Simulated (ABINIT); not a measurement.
# A GW run on PbS (Galena) in ABINIT, with inputs changed, part 2 of 3

Aim: change inputs of a GW run on PbS (Galena) and see what moves.

ABINIT 10.8.3; PBE and many-body steps on it, plane waves. Known limits of the many-body steps: not at the basis limit; model gap, bands may invert with spin-orbit coupling; mesh may overstate the screening; no spin-orbit coupling; coarse k mesh.

So far. Step 2 (Screening, 4×4×4 mesh, 83 bands, screening to 136.1 eV): Local fields lower ε∞ by 9 %. On a Γ-centred mesh this coarse the value itself is usually too large, while a short band sum pulls it down. Step 3 (Base): The gap on the mesh goes from 0.36 eV to 0.50 eV, a correction of +0.14 eV.

The database entry behind the starting cell differs from later determinations by our own check (about 0.1 % short), so it need not match the best structure at ambient conditions.

**6. Broadening of the poles**

Level of this step: G0W0 on PBE, plane waves, norm-conserving pseudopotentials (ABINIT).

Input file run.abi:

```
acell 3*1.0 Angstrom
rprim 
  0.000000000000 2.965750000000 2.965750000000
  2.965750000000 0.000000000000 2.965750000000
  2.965750000000 2.965750000000 0.000000000000
ntypat 2
znucl 82 16
natom 2
typat 1 2
xred 
  0.000000000000 0.000000000000 0.000000000000
  0.500000000000 0.500000000000 0.500000000000
pp_dirpath "pseudos"
pseudos "Pb.upf, S.upf"
ecut 32
ngkpt 4 4 4
nshiftk 1
shiftk 0 0 0
kptopt 1
chksymbreak 0
istwfk *1
occopt 1
irdwfk 1
optdriver 4
nband 83
gwcalctyp 0
ecutsigx 32
symsigma 1
nkptgw 2
kptgw 
  0.5000000000 0.0000000000 0.0000000000
  0.0000000000 0.0000000000 0.0000000000
bdgw 
  12 17
  12 17
ecuteps 5
irdscr 1
ppmodel 1
zcut 0.01 eV
indata_prefix "in"
outdata_prefix "out"
tmpdata_prefix "tmp"
```

On the command line:

```bash
> OMP_NUM_THREADS=1 mpirun -n 4 abinit run.abi > log
```

What it wrote:

```text
.Version 10.8.3 of ABINIT. v10.8.2 released Aug 2026.

 Symmetries : space group Fm -3 m (#225); Bravais cF (face-center cubic)
[... echo of the input left out ...]
== DATASET  1 ==================================================================
-   mpi_nproc: 4, omp_nthreads: 1 (-1 if OMP is not activated)

--- !DatasetInfo
iteration_state: {dtset: 1, }
dimensions: {natom: 2, nkpt: 8, mband: 83, nsppol: 1, nspinor: 1, nspden: 1, mpw: 3071, }
cutoff_energies: {ecut:  32.0, pawecutdg:  -1.0, }
[...]
Band     E0 <VxcDFT>   SigX SigC(E0)      Z dSigC/dE  Sig(E)    E-E0       E
[...]
16  12.321 -12.025  -7.002  -4.544   0.786  -0.272 -11.648   0.377  12.698
       17  12.321 -12.025  -7.002  -4.544   0.786  -0.272 -11.648   0.377  12.698

== END DATASET(S) ==============================================================
================================================================================

 -outvars: echo values of variables after computation  --------
           etotal      0.0000000000E+00
            nband          83
             nkpt           8
          spgroup         225
 [... the other variables as echoed above ...]

 Calculation completed.
```

Wall time 6.3 s (4 MPI ranks of AMD EPYC 9R14 (Zen 4), shared host); peak memory 0.68 GiB.

This step gave:

* G0W0 gap on the points computed: 0.5030 eV
* starting gap on the mesh: 0.3621 eV
* k of the valence top: 0.5, 0, 0
* k of the conduction bottom: 0.5, 0, 0
* least direct G0W0 gap on the computed points: 0.5030 eV

Against G0W0 in ABINIT (4×4×4 mesh, 83 bands, screening to 136.1 eV, Godby-Needs plasmon pole), the gap moves by +0.000 eV.

**7. Scissors in G**

Edit run.abi of step 6 so:

```diff
@@ -38,3 +38,3 @@
 ppmodel 1
-zcut 0.01 eV
+mbpt_sciss 0.5 eV
 indata_prefix "in"
```

What it wrote:

```text
.Version 10.8.3 of ABINIT. v10.8.2 released Aug 2026.

 Symmetries : space group Fm -3 m (#225); Bravais cF (face-center cubic)
[... echo of the input left out ...]
== DATASET  1 ==================================================================
-   mpi_nproc: 4, omp_nthreads: 1 (-1 if OMP is not activated)

--- !DatasetInfo
iteration_state: {dtset: 1, }
dimensions: {natom: 2, nkpt: 8, mband: 83, nsppol: 1, nspinor: 1, nspden: 1, mpw: 3071, }
cutoff_energies: {ecut:  32.0, pawecutdg:  -1.0, }
electrons: {nelect:   2.80000000E+01, charge:   0.00000000E+00, occopt:   1.00000000E+00, tsmear:   1.00000000E-02, }

 SIGMA: Calculation of the GW corrections

 Based on a program developped by R.W. Godby, V. Olevano, G. Onida, and L. Reining.
 Incorporated in ABINIT by V. Olevano, G.-M. Rignanese, and M. Torrent.
.Using double precision arithmetic ; gwpc =  8

[... cell and pseudopotentials left out ...]
--------------------------------------------------------------------------------

 ==== K-mesh for the wavefunctions ====
 Number of points in the irreducible wedge :     8
[... list of points left out ...]
 Together with 48 symmetry operations and time-reversal symmetry
 yields    64 points in the full Brillouin Zone.

 ==== Q-mesh for screening function ====
 Number of points in the irreducible wedge :     8
[... list of points left out ...]
 Together with 48 symmetry operations and time-reversal symmetry
 yields    64 points in the full Brillouin Zone.

 vcoul_init : cutoff-mode = AUXILIARY_FUNCTION
 q-points for optical limit:   1
     1)      0.000010    0.000020    0.000030
 setmesh: FFT mesh size selected  =    45x   45x   45
          total number of points  =        91125

 Number of electrons calculated from density =   28.0000; Expected =   28.0000
[...]
max omega for Sigma on real axis  [eV]           0.00
 zcut for avoiding poles [eV]                     0.10
 scissor energy [eV]                              0.50

 EPSILON^-1 parameters (SCR file):
 dimension of the eps^-1 matrix on file            169
 dimension of the eps^-1 matrix used               169
 number of plane-waves for wavefunctions          3071
 number of bands                                    83
 number of q-points in IBZ                           8
 number of frequencies                               2
 number of real frequencies                          1
 number of imag frequencies                          1

 matrix elements of self-energy operator (all in [eV])

 Perturbative Calculation

--- !SelfEnergy_ee
iteration_state: {dtset: 1, }
kpoint     : [   0.500,    0.000,    0.000, ]
spin       : 1
KS_gap     :    0.362
QP_gap     :    0.547
Delta_QP_KS:    0.185
data: !SigmaeeData |
     Band     E0 <VxcDFT>   SigX SigC(E0)      Z dSigC/dE  Sig(E)    E-E0       E
       12   5.324 -13.032 -15.902   2.396   0.769  -0.300 -13.397  -0.365   4.960
       13   5.324 -13.032 -15.902   2.396   0.769  -0.300 -13.397  -0.365   4.960
       14   7.111 -13.948 -15.279   1.188   0.786  -0.273 -14.060  -0.112   6.999
[...]
--- !SelfEnergy_ee
iteration_state: {dtset: 1, }
kpoint     : [   0.000,    0.000,    0.000, ]
spin       : 1
KS_gap     :    7.387
QP_gap     :    8.227
Delta_QP_KS:    0.840
data: !SigmaeeData |
     Band     E0 <VxcDFT>   SigX SigC(E0)      Z dSigC/dE  Sig(E)    E-E0       E
[...]
16  12.321 -12.025  -7.002  -4.558   0.787  -0.271 -11.552   0.473  12.794
       17  12.321 -12.025  -7.002  -4.558   0.787  -0.271 -11.552   0.473  12.794

== END DATASET(S) ==============================================================
================================================================================

 -outvars: echo values of variables after computation  --------
           etotal      0.0000000000E+00
            nband          83
             nkpt           8
          spgroup         225
 [... the other variables as echoed above ...]

 Calculation completed.
```

It took 6.3 s on 4 MPI ranks; peak memory 0.68 GiB.

This step gave:

- G0W0 gap on the points computed: 0.5470 eV
- starting gap on the mesh: 0.3621 eV
- k of the valence top: 0.5, 0, 0
- k of the conduction bottom: 0.5, 0, 0
- Z at the valence top: 0.786
- Z at the conduction bottom: 0.808
- least direct G0W0 gap on the computed points: 0.5470 eV

**8. Smaller part of the screening matrix**

Edit run.abi of step 7 so:

```diff
@@ -35,6 +35,5 @@
   12 17
-ecuteps 5
+ecuteps 2.5
 irdscr 1
 ppmodel 1
-mbpt_sciss 0.5 eV
 indata_prefix "in"
```

What it wrote:

```text
.Version 10.8.3 of ABINIT. v10.8.2 released Aug 2026.

 Symmetries : space group Fm -3 m (#225); Bravais cF (face-center cubic)
[... echo of the input left out ...]
== DATASET  1 ==================================================================
-   mpi_nproc: 4, omp_nthreads: 1 (-1 if OMP is not activated)

--- !DatasetInfo
iteration_state: {dtset: 1, }
dimensions: {natom: 2, nkpt: 8, mband: 83, nsppol: 1, nspinor: 1, nspden: 1, mpw: 3071, }
cutoff_energies: {ecut:  32.0, pawecutdg:  -1.0, }
electrons: {nelect:   2.80000000E+01, charge:   0.00000000E+00, occopt:   1.00000000E+00, tsmear:   1.00000000E-02, }

 SIGMA: Calculation of the GW corrections

 Based on a program developped by R.W. Godby, V. Olevano, G. Onida, and L. Reining.
 Incorporated in ABINIT by V. Olevano, G.-M. Rignanese, and M. Torrent.
.Using double precision arithmetic ; gwpc =  8

[... cell and pseudopotentials left out ...]
--------------------------------------------------------------------------------

 ==== K-mesh for the wavefunctions ====
 Number of points in the irreducible wedge :     8
[... list of points left out ...]
 Together with 48 symmetry operations and time-reversal symmetry
 yields    64 points in the full Brillouin Zone.

 ==== Q-mesh for screening function ====
 Number of points in the irreducible wedge :     8
[... list of points left out ...]
 Together with 48 symmetry operations and time-reversal symmetry
 yields    64 points in the full Brillouin Zone.

 vcoul_init : cutoff-mode = AUXILIARY_FUNCTION
 q-points for optical limit:   1
     1)      0.000010    0.000020    0.000030
 setmesh: FFT mesh size selected  =    45x   45x   45
          total number of points  =        91125

 Number of electrons calculated from density =   28.0000; Expected =   28.0000
[...]
number of omega for Sigma on real axis              0
 max omega for Sigma on real axis  [eV]           0.00
 zcut for avoiding poles [eV]                     0.10

 EPSILON^-1 parameters (SCR file):
 dimension of the eps^-1 matrix on file            169
 dimension of the eps^-1 matrix used                59
 number of plane-waves for wavefunctions          3071
 number of bands                                    83
 number of q-points in IBZ                           8
 number of frequencies                               2
 number of real frequencies                          1
 number of imag frequencies                          1

 matrix elements of self-energy operator (all in [eV])

 Perturbative Calculation

--- !SelfEnergy_ee
iteration_state: {dtset: 1, }
kpoint     : [   0.500,    0.000,    0.000, ]
spin       : 1
KS_gap     :    0.362
QP_gap     :    0.381
Delta_QP_KS:    0.019
data: !SigmaeeData |
     Band     E0 <VxcDFT>   SigX SigC(E0)      Z dSigC/dE  Sig(E)    E-E0       E
       12   5.324 -13.032 -15.902   2.510   0.774  -0.292 -13.311  -0.279   5.046
       13   5.324 -13.032 -15.902   2.510   0.774  -0.292 -13.311  -0.279   5.046
       14   7.111 -13.948 -15.279   1.330   0.789  -0.267 -13.949  -0.001   7.110
[...]
--- !SelfEnergy_ee
iteration_state: {dtset: 1, }
kpoint     : [   0.000,    0.000,    0.000, ]
spin       : 1
KS_gap     :    7.387
QP_gap     :    8.098
Delta_QP_KS:    0.712
data: !SigmaeeData |
     Band     E0 <VxcDFT>   SigX SigC(E0)      Z dSigC/dE  Sig(E)    E-E0       E
[...]
16  12.321 -12.025  -7.002  -4.487   0.788  -0.269 -11.602   0.423  12.744
       17  12.321 -12.025  -7.002  -4.487   0.788  -0.269 -11.602   0.423  12.744

== END DATASET(S) ==============================================================
================================================================================

 -outvars: echo values of variables after computation  --------
           etotal      0.0000000000E+00
            nband          83
             nkpt           8
          spgroup         225
 [... the other variables as echoed above ...]

 Calculation completed.
```

It took 3.6 s on 4 MPI ranks; peak memory 0.55 GiB; 14 s of CPU time.

This step gave:

- G0W0 gap on the points computed: 0.3810 eV
- starting gap on the mesh: 0.3621 eV
- k of the valence top: 0.5, 0, 0
- k of the conduction bottom: 0.5, 0, 0
- Z at the valence top: 0.789
- Z at the conduction bottom: 0.809
- least direct G0W0 gap on the computed points: 0.3810 eV

**9. More bands than the file holds**

Edit run.abi of step 8 so:

```diff
@@ -24,3 +24,3 @@
 optdriver 4
-nband 83
+nband 249
 gwcalctyp 0
@@ -35,3 +35,3 @@
   12 17
-ecuteps 2.5
+ecuteps 5
 irdscr 1
```

What it wrote:

```text
.Version 10.8.3 of ABINIT. v10.8.2 released Aug 2026.

 Symmetries : space group Fm -3 m (#225); Bravais cF (face-center cubic)
================================================================================
 Values of the parameters that define the memory need of the present run
     intxc =       0    ionmov =       0      iscf =       7    lmnmax =       7
     lnmax =       7     mgfft =      45  mpssoang =       4    mqgrid =    3001
     natom =       2  nloc_mem =       1    nspden =       1   nspinor =       1
    nsppol =       1      nsym =      48    n1xccc =    2501    ntypat =       2
    occopt =       1   xclevel =       2
-    mband =         249        mffmem =           1         mkmem =           2
       mpw =        3071          nfft =       91125          nkpt =           8
================================================================================
  Rough estimation (10% accuracy) of disk space for files :
================================================================================

--------------------------------------------------------------------------------
------------- Echo of variables that govern the present computation ------------
--------------------------------------------------------------------------------
 -outvars: echo values of preprocessed input variables --------
            acell      1.8897261259E+00  1.8897261259E+00  1.8897261259E+00 Bohr

             bdgw          12      17      12      17
      chksymbreak           0
             ecut      3.20000000E+01 Hartree
          ecuteps      5.00000000E+00 Hartree
         ecutsigx      3.20000000E+01 Hartree
          ecutwfn      3.20000000E+01 Hartree
-          fftalg         312
           irdscr           1
           irdwfk           1

[...]
SIGMA: Calculation of the GW corrections

 Based on a program developped by R.W. Godby, V. Olevano, G. Onida, and L. Reining.
 Incorporated in ABINIT by V. Olevano, G.-M. Rignanese, and M. Torrent.
.Using double precision arithmetic ; gwpc =  8

 Real(R)+Recip(G) space primitive vectors, cartesian coordinates (Bohr,Bohr^-1):
 R(1)=  0.0000000  5.6044553  5.6044553  G(1)= -0.0892147  0.0892147  0.0892147
 R(2)=  5.6044553  0.0000000  5.6044553  G(2)=  0.0892147 -0.0892147  0.0892147
 R(3)=  5.6044553  5.6044553  0.0000000  G(3)=  0.0892147  0.0892147 -0.0892147
 Unit cell volume ucvol=  3.5207097E+02 bohr^3
 Angles (23,13,12)=  6.00000000E+01  6.00000000E+01  6.00000000E+01 degrees

--- Pseudopotential description ------------------------------------------------
- Pb Generated using ONCVPSP code by D. R. Hamann
- 82.00000  22.00000  220131                  znucl, zion, pspdat
12 -101130 3 -1 1692                          pspcod,pspxc,lmax,lloc,mmax
     nproj     2     2     2     1
  pspatm : epsatm=   27.21822286
         --- l  ekb(1:nproj) -->
[...]
3    9.337611
 pspatm: atomic psp has been read  and splines computed

- S Generated using ONCVPSP code by D. R. Hamann
- 16.00000   6.00000  220131                  znucl, zion, pspdat
12 -101130 2 -1 1148                          pspcod,pspxc,lmax,lloc,mmax
     nproj     2     2     2     0
  pspatm : epsatm=    9.04179067
         --- l  ekb(1:nproj) -->
[...]
1    3.022426    0.737017
             2   -5.033160   -1.531047
 pspatm: atomic psp has been read  and splines computed

   1.01528038E+03                                ecore*ucvol(ha*bohr**3)
--------------------------------------------------------------------------------

--- !ERROR
message: |
    Number of bands stored WFK file is less than required.
    WFK mband: 91, self-energy nband: 249

--- !ERROR
message: |
    Number of bands stored WFK file is less than required.
    WFK mband: 91, self-energy nband: 249

--- from the log ---
Number of bands stored WFK file is less than required.
    WFK mband: 91, self-energy nband: 249
```

The job ended after 1.9 s (4 MPI ranks; peak memory 0.06 GiB).

The run stopped with an error after 1.9 s.

The program's words: Number of bands stored WFK file is less than required. WFK mband: 91, self-energy nband: 249

The fault put into this input: more bands than the file holds.

(Continued in part 3 of 3.)

[Paths, hosts, dates, memory and timing lines, banners, echoed tables and standing remarks are left out of the program output.]

[Logs are printed without paths, hosts, clocks, repeated set-up lines and the standing remarks that a program may print on its own settings, such as how far it seeks lower states.]

[Runs of the session that timed out or met a known fault of the program may be left out.]

[Hosts, paths, dates, database ids (printed as entryN), source tags and the programs' standing remarks are cut or masked in the printed files.]

[G0W0 gaps are taken among the corrected bands and points alone; a level outside them can change the order at an edge.]

[Where the unnamed code stands beside ABINIT at settings called matched, ABINIT's density can come from a denser mesh and the files from another edition; pairs whose starting gaps differed by over 0.03 eV were left out, so agreement reads better than it is.]
